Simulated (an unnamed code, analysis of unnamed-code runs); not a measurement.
# AlN (F-43m): V_N, q = 0, part 2 of 2

Wanted: the geometry of V_N at charge 0 in AlN (F-43m), and the states that it brings. We take a cell of 54 host atoms with 1 N taken out.

unnamed code; plane-wave PAW DFT, PBE; relaxation and single points of a defect supercell.

So far: The starting structure; Relaxation, PBE.

**3. Single point**

Level of this step: plane-wave PAW DFT, PBE; single point of a neutral defect supercell on the structure relaxed with PBE; PAW set soft_1 (unnamed code).

The relaxed structure is kept and the sampling changed to a 2×2×2 shifted mesh. This run also reports how far each state near the gap is spread, and the spin density at the nuclei.

The sampling is now a 2×2×2 shifted mesh.

Input file q0_M1.point/input.yaml:

```yaml
crystal:
  checkpoint: "../q0_M1.relax_smeared.run"
  host: checkpoint
basis:
  ecutwfc: 420
  xc_grid: 2
hamiltonian:
  xc: pbe
  pseudopotentials: { kind: paw, paw: { folder: soft_1 } }
kpoints:
  mp_grid: { grid: [2, 2, 2], shift: [0.5, 0.5, 0.5] }
magnetization:
  spin_polarized: true
  initial_magnetization: 1
  spin_locking: { lock_magnetization: hard }
scf:
  occupations: { method: fermi_dirac, width: 0.01 }
  max_iter: 60
output:
  forces: true
  eigenvalues: true
  charged_corrections:
    epsilon: 4.64
    static_epsilon: 8.51
    defect_position: [0.416667, 0.416667, 0.416667]
  eigenstates: { localisation: true }
  populations: true
  efg: {}
  band_densities: [{ bands: [v1, v1] }, { bands: [c1, c1] }]
  write_density: true
  write_potential: true
  volumetric_format: npy
checkpoint:
  read: "../q0_M1.relax_smeared.run"
  write: "../q0_M1.point.run"
  compress: false
  write_wavefunctions: false
  write_every: 100000
```

Run with:

```bash
> dft run input.yaml --threads 4 --pin off --max-ram 7536MiB --backend cpu --events-out ev --progress --plain --runs-dir out
```

Numbers of over 12 decimals in the logs are rounded to 6 here.

The log of the run:

```text
[...]
crystal.checkpoint: the structure is that of <dir>, a `relax` run, at its step 8: its result, under pbe at a charge of 0 e; 53 atoms read, 0 with a starting moment; crystal.structure_sha256 for this input is
[...]
Crystal: 53 atoms, lattice volume = 575.972 Å³
Basis set: ecut = 420 eV, 11191 PW (Γ), exchange–correlation on 128×128×128 points (8 copies of the dense FFT grid, shifted against one another)
Bands: 159, of which v1, the nominal top of the filled ones, is band 106 counted from 1 (105 counted from 0)
Symmetry: 1 space group operations
[...]
k-points: 4 of 8 (time reversal used)
[...]
Stability of the state it starts from, as read at its close in the collinear treatment: not read negative (Ritz values of 1 − χ₀K, real part plus size of imaginary part, from 1.0 to 1.3, by its mixing steps under no symmetry); [...]
Starting moments: Σ|m| = 1 μB on 53 of 53 sites; this step starts from the density that it was given
[...]
iter 1 solved again at ethr=1.46e-4 eV; its pass at ethr=3.10e-3 eV (dr2=3.08e-1 eV) is discarded
[...]
SCF iter   9: F=-24564.275410 eV  HF=-24564.275410 eV  |F-HF|=1.82e-10  |Δ(HF+E_count)|=   5.25e-9  Δρ=2.30e-7 (↑2.30e-7 ↓2.25e-7)  dr2=9.98e-10  dr2_m=3.93e-11  M=1.000 μB ∫|m|=1.053 μB  ethr=2.20e-11  ⟨swp⟩=6.1  Hψ=5056  notcnv=0
SCF 1 converged in 9 iterations: F = -24564.275410 eV  dr2 = 9.98e-10
[...]
SCF converged after 9 iterations
[...]
Magnetization: 1.0000 μB (106.0000 up, 105.0000 down)
Absolute magnetization: 1.0561 μB (∫|ρ↑−ρ↓|, with the PAW one-centre terms)
[...]
Per-site moments (μB) at R_I (Å): [(0.00043453, 0.785135), (0.000107254, 0.784633), (0.00300787, 0.781141), [... 50 left out ...]
Free energy (F): -24564.275410 eV
[...]
Internal energy: -24564.275410 eV  (E = F + TS)
E sigma→0 (E₀):  -24564.275410 eV
Entropy (-TS):   -0.000000 eV (-0.000 meV/atom)
Fermi energy:    10.027633 (↑ 10.027756, ↓ 8.705686) eV
[...]
--- Forces (eV/Å), atoms counted from 1 ---
  atom   1  Al    -0.00839352    -0.04688129    -0.00669569
  atom   2  N     -0.00537938     0.01233000    -0.00487554
  [... 7 atoms left out ...]
  atom  10  N     -0.03005490    -0.10437594     0.15144305
  [... 1 atom left out ...]
  atom  12  N      0.01479707     0.06921800    -0.01211833
  [... 3 atoms left out ...]
  atom  16  N     -0.15558791    -0.10976937     0.02814834
  [... 5 atoms left out ...]
  atom  22  N     -0.00321921    -0.06292270    -0.00000817
  [... 4 atoms left out ...]
  atom  27  Al     0.00403982     0.18010987     0.00548585
  atom  28  Al     0.01365160    -0.20091104     0.00119534
  [... 3 atoms left out ...]
  atom  32  Al    -0.01443271     0.18909361    -0.01602134
  atom  33  N      0.01573546    -0.05747009     0.01322588
  [... 9 atoms left out ...]
  atom  43  N     -0.01194877     0.06778835     0.01536336
  atom  44  Al    -0.00023258    -0.20103334     0.01065663
  [... 9 atoms left out ...]
  max |Σ_I F_I| component: 4.91e-6 eV/Å
--- PAW observables at the nuclei: V_zz in 10²¹ V/m², potentials from the cell's mean, atoms counted from 1 ---
  [... 18 lines on atoms farther from the defect left out ...]
  atom  10  N  V_zz =    +0.239320   η = 0.3885   by run symmetry: allowed
            electrostatic potential = -516.187918 V   contact ρ = 1414.888723 e/Å³   contact ρ_s (e/Å³): all electrons +0.279851, valence +0.299652
  [... 2 lines on atoms farther from the defect left out ...]
  atom  12  N  V_zz =    +1.170186   η = 0.0368   by run symmetry: allowed
[...]
atom  16  N  V_zz =    +0.284527   η = 0.1972   by run symmetry: allowed
[...]
atom  22  N  V_zz =    +1.189891   η = 0.0466   by run symmetry: allowed
[...]
atom  27  Al V_zz =    +2.814891   η = 0.4419   by run symmetry: allowed
[...]
atom  28  Al V_zz =    +2.803768   η = 0.4422   by run symmetry: allowed
[...]
atom  32  Al V_zz =    +2.860371   η = 0.4300   by run symmetry: allowed
[...]
atom  33  N  V_zz =    +1.194440   η = 0.0441   by run symmetry: allowed
[...]
atom  43  N  V_zz =    +1.169200   η = 0.0383   by run symmetry: allowed
[...]
atom  44  Al V_zz =    +2.806843   η = 0.4408   by run symmetry: allowed
[...]
--- Band table (eV; the first three rows and the last of 8) ---
[...]
[... further k-points left out ...]
--- Löwdin populations: 53 sites ---
  site symbol       q [e]    m [muB]
     0     Al      1.9496     0.0032
     1      N      5.9925     0.0007
  [... 7 atoms left out ...]
     9      N      5.9907     0.0276
  [... 1 atom left out ...]
    11      N      5.9680    -0.0005
  [... 3 atoms left out ...]
    15      N      5.9904     0.0244
  [... 5 atoms left out ...]
    21      N      5.9680    -0.0005
  [... 4 atoms left out ...]
    26     Al      2.1998     0.1333
    27     Al      2.2024     0.1375
  [... 3 atoms left out ...]
    31     Al      2.1995     0.1364
    32      N      5.9681    -0.0003
  [... 9 atoms left out ...]
    42      N      5.9679    -0.0005
    43     Al      2.2023     0.1377
  [... 9 atoms left out ...]
  spilling = 0.007418 (of n_electrons = 211.000000)
--- Band densities, each state counted as filled ---
  window                                       electrons  max residual (eV)  cut levels
  bands: [v1, v1]                    1.000000 + 1.000000             2.3e-4           0
  bands: [c1, c1]                    1.000000 + 1.000000             2.5e-4           0
```

The job ended after 66 s (4 threads of Arm Neoverse V1, shared host; peak memory 2.1 GiB).

In the SCF lines HF is the Harris–Foulkes energy and dr2 the Hartree energy of the density residual, in eV; the loop may stop once dr2 is under the threshold and the program's other checks hold. Hψ counts applications of the Hamiltonian.

Under PBE at a 2×2×2 shifted mesh the largest force component on this structure is 0.20 eV/Å, so it isn't at rest in these settings.

States next to the filling edge at the first k-point, on the run's own zero (eigenstates.tsv). The participation number counts the atoms that a state is spread over, of 53; bands count from 0.

```csv
spin,band,energy (eV),occupation,participation,largest share on,share
down,99,6.246,1.00,30.0,N12,0.05
down,100,6.305,1.00,29.4,N22,0.06
down,101,6.319,1.00,28.2,N53,0.07
down,102,6.513,1.00,27.5,N51,0.06
down,103,6.516,1.00,28.8,N47,0.06
down,104,6.849,1.00,12.5,Al28,0.13
down,105,10.488,0.00,17.6,Al27,0.16
down,106,10.908,0.00,17.8,Al32,0.15
down,107,11.021,0.00,25.2,Al28,0.10
down,108,11.039,0.00,46.3,Al32,0.05
down,109,11.112,0.00,48.0,Al32,0.04
up,100,6.294,1.00,29.5,N22,0.06
up,101,6.311,1.00,28.2,N53,0.07
up,102,6.505,1.00,27.1,N51,0.06
up,103,6.509,1.00,28.5,N47,0.06
up,104,6.647,1.00,14.6,Al28,0.12
up,105,9.882,1.00,13.9,Al27,0.14
up,106,10.704,0.00,17.2,Al32,0.15
up,107,10.874,0.00,41.0,Al32,0.06
up,108,10.983,0.00,21.8,Al44,0.11
up,109,11.065,0.00,48.8,Al9,0.03
up,110,11.127,0.00,37.7,Al28,0.07
```

Under PBE at the first k-point of a 2×2×2 shifted mesh, the highest filled state is spin up, spread over 14 of 53 atoms, and the lowest empty one, 0.61 eV above it, is spin down, spread over 18 of 53 atoms.

Löwdin populations of the atoms near the centre, and their excess over far atoms of the same element, which can also hold differences between inequivalent host sites (the log counts sites from 0):

```csv
atom,distance from the centre (Å),electrons,excess
Al28,1.90,2.202,0.249
Al27,1.91,2.200,0.247
Al32,1.91,2.199,0.246
Al44,1.91,2.202,0.249
N12,3.07,5.968,-0.024
N22,3.07,5.968,-0.024
N33,3.07,5.968,-0.024
N43,3.08,5.968,-0.024
```

The atoms' spheres hold 0.26 of the 1 μB, none over 0.03 μB.

Isotropic hyperfine couplings from the contact spin densities (Fermi contact term with core polarisation, no dipolar part), the largest:

```csv
atom,isotope,distance from the centre (Å),contact spin density (e/Å³),A (MHz)
Al32,27Al,1.91,0.782,135.0
Al44,27Al,1.91,0.772,133.3
Al28,27Al,1.90,0.770,133.0
Al27,27Al,1.91,0.728,125.8
Al3,27Al,4.80,0.133,23.1
Al19,27Al,4.79,0.133,23.1
Al25,27Al,4.80,0.0993,17.1
Al9,27Al,4.80,0.0992,17.1
N39,14N,3.14,0.296,14.2
N24,14N,3.14,0.295,14.1
```

Spin density in the ac plane at fractional y = 0.417, through the centre, with atoms of N within 0.45 Å of it.

Ten even steps from '0' (-0.003 e/Å³) to '9' (0.052 e/Å³), each cell a mean:
```
00000000111111000000000000
00000001111111000000000000
00000000111110000000000000
00000000012100000000000000
00000000013200000000000000
00000000124310000000000000
00000000027941000000000000
00000000001321000000000000
00000000011000000000000000
00000000023321000000000000
00000000024553100000000000
00100010002566310110000011
11320122100356520142001111
23671134410025641177221111
11372036862002431036222111
00021015996200111012111111
00000002587410000000000111
00000001245420000000000000
00000000011211000000000000
00000000011000000000000000
00000000137410000000000000
00000000015831000000000000
00000000001210000000000000
00000000011210000000000000
```
Columns run along a (9.3 Å), rows up along c (9.3 Å). Atoms in or near the plane, at fractional coordinates: N at (0.08, 0.08), N at (0.08, 0.42), N at (0.09, 0.75), N at (0.42, 0.08), N at (0.42, 0.75), N at (0.75, 0.09), N at (0.75, 0.41), N at (0.75, 0.75).

Electrostatic potential energy in the ac plane at fractional y = 0.417, through the centre, with atoms of N within 0.45 Å of it. With pseudopotentials it is smooth inside the atoms' cores, unlike the true potential.

Ten even steps from '_' (-41 eV) to '@' (11 eV), each cell a mean:
```
**##@@@@@@@@##******%%@@@@@@%%******##%%@@@@@@%%****
**##%%@@@@@@%%##****##@@@@@@@@%%******%%@@@@@@@@##**
##%%@@@@@@@@@@@@%%##%%@@@@@@@@@@%%####%%@@@@@@@@@@%%
%%##%%@@@@@@@@@@@@####@@@@@@@@@@@@%%##%%@@@@@@@@@@@@
**----##@@@@@@@@%%==..==%%@@@@@@@@##--::++@@@@@@@@@@
**..__::##@@@@@@%%==____==%%@@@@@@##::____**@@@@@@@@
%%==____++%%%%##%%##::__::##%%####%%**..__==%%%%####
####**==**%%##****####****%%%%******####++**%%##****
**##%%@@@@@@##******##@@@@@@%%******##%%@@@@@@%%****
**##%%@@@@@@@@##****##@@@@@@@@%%******%%@@@@@@@@##**
##%%@@@@@@@@@@@@%%##%%@@@@@@@@@@%%####%%@@@@@@@@@@%%
####%%@@@@@@@@@@@@@@@@@@@@@@@@@@@@%%##%%@@@@@@@@@@@@
++::--##@@@@@@@@@@@@@@@@@@@@@@@@@@##--::++@@@@@@@@@@
++____::%%@@%%%%@@@@@@@@@@@@@@%%@@%%::____**@@@@@@@@
##==__..**%%######@@@@@@@@@@%%####%%**..__--%%%%####
####**++##%%******##@@@@@@@@%%******####++**%%##****
**##@@@@@@%%****##**##@@@@@@%%******##%%@@@@@@%%****
**##%%@@@@@@%%******##@@@@@@@@%%##**##%%@@@@@@@@##**
##%%%%@@@@@@@@%%####%%@@@@@@@@@@@@%%%%%%@@@@@@@@@@%%
%%##%%@@@@@@@@@@@@%%%%@@@@@@@@@@@@%%##%%@@@@@@@@@@@@
++::--##@@@@@@@@%%++::++%%@@@@@@@@##::::++@@@@@@@@@@
**____::##@@@@@@%%==____==%%@@@@@@##::____**@@@@@@@@
%%==__..++%%####%%##::__::##%%####%%**..__==%%%%####
##%%**++##%%******####++++##%%******%%##**##%%##****
```
Columns run along a (9.3 Å; values clipped at the 3rd and 97th percentile), rows up along c (9.3 Å). Atoms in or near the plane, at fractional coordinates: N at (0.08, 0.08), N at (0.08, 0.42), N at (0.09, 0.75), N at (0.42, 0.08), N at (0.42, 0.75), N at (0.75, 0.09), N at (0.75, 0.41), N at (0.75, 0.75).

Valence density in the ac plane at fractional y = 0.417, through the centre, with atoms of N within 0.45 Å of it. It is the smooth field of the valence electrons, not physical close to the nuclei.

Values in e/Å³, 13 rows by 16 columns, each cell a mean:
```
0.2 0.3 0.3 0.3 0.2 0.2 0.3 0.4 0.3 0.2 0.1 0.2 0.3 0.3 0.2 0.1
0.5 0.4 0.1 0.1 0.2 0.5 0.5 0.2 0.1 0.1 0.4 0.6 0.3 0.1 0.1 0.3
1.6 2.3 0.8 0.2 0.2 1.2 2.6 1.4 0.3 0.2 0.7 2.3 1.9 0.4 0.1 0.3
1.1 2.9 2.2 0.5 0.2 0.7 2.4 2.6 0.8 0.2 0.4 1.8 2.9 1.4 0.3 0.2
0.2 0.6 0.8 0.4 0.2 0.2 0.4 0.7 0.5 0.2 0.1 0.3 0.7 0.6 0.3 0.1
0.4 0.2 0.1 0.1 0.1 0.1 0.2 0.1 0.1 0.2 0.3 0.3 0.2 0.1 0.1 0.2
1.5 1.5 0.4 0.1 0.1 0.1 0.2 0.2 0.1 0.2 0.6 1.6 1.1 0.2 0.1 0.4
1.8 3.3 1.7 0.4 0.2 0.2 0.2 0.2 0.2 0.2 0.5 2.4 3.2 1.2 0.2 0.3
0.4 1.1 1.1 0.5 0.2 0.2 0.2 0.2 0.2 0.1 0.2 0.6 1.4 1.0 0.4 0.2
0.2 0.2 0.2 0.2 0.2 0.2 0.2 0.1 0.1 0.1 0.2 0.2 0.2 0.2 0.2 0.2
0.9 0.7 0.2 0.1 0.2 0.7 0.9 0.3 0.1 0.2 0.6 1.1 0.6 0.1 0.1 0.3
1.9 3.1 1.3 0.3 0.2 1.1 3.0 2.0 0.4 0.2 0.7 2.7 2.7 0.7 0.2 0.4
0.7 2.1 1.8 0.5 0.2 0.5 1.7 2.3 0.9 0.2 0.3 1.1 2.1 1.1 0.3 0.2
```
Columns run along a (9.3 Å), rows up along c (9.3 Å). Atoms in or near the plane, at fractional coordinates: N at (0.08, 0.08), N at (0.08, 0.42), N at (0.09, 0.75), N at (0.42, 0.08), N at (0.42, 0.75), N at (0.75, 0.09), N at (0.75, 0.41), N at (0.75, 0.75).

From the caveats of place-levels on the PBE run of this state at a 2×2×2 shifted mesh, each cut to its opening words:

- charge 0 (1 μB): its alignment with the host at atomic sites is doubtful: the mean over the far sites moves by -0.0523 eV from their farther parts to their nearer, more than [...]

**4. What came out**

```
charge                                                                 : 0
total moment                                                           : 1.00 μB, locked in the input
energy gained in the first finished relaxation of this state as set up : 1.46 eV, from the randomly displaced start
largest displacement from the ideal sites                              : 0.09 Å
atoms nearest to the centre                                            : Al 1.90, Al 1.91, Al 1.91, Al 1.91, N 3.07, N 3.07, N 3.07, N 3.08 Å
highest filled state at the first k-point                              : spin up, spread over 14 of 53 atoms
lowest empty state at the first k-point                                : 0.61 eV above it, spin down, spread over 18 of 53 atoms
```

**Reading.** At charge 0 the cell relaxes by 1.46 eV from its start (a figure that depends in part on that start) in its first finished relaxation; after the last one (PBE) atoms stand up to 0.09 Å from the ideal sites; at the first k-point the highest filled state is spread over 14 of 53 atoms and the lowest empty one lies 0.61 eV above it. place-levels (PBE) holds charge 0 at 1 μB, and puts (+1/0) at 3.26 eV above the valence top, with a gap of 3.31 eV. The energy fell by 1.462 eV from the randomly displaced start; against the sites as typed, Al28 ends farthest off, by 0.09 Å, once the mean shift is taken out. Limits: PBE makes the gap too small and tends to spread out bound carriers; force components of up to 0.20 eV/Å remain in a run at the final settings.

[Logs are printed without paths, hosts, clocks, repeated set-up lines and the standing remarks that a program may print on its own settings, such as how far it seeks lower states.]

[Hosts, paths, dates, database ids (printed as entryN), source tags and the programs' standing remarks are cut or masked in the printed files.]

[A defect's name tells the site on which it was built; relaxed atoms can leave that site.]

[For some hosts the program warned that the k-mesh of the response run may be too coarse for force constants and the static dielectric constant; such warnings are not shown here.]
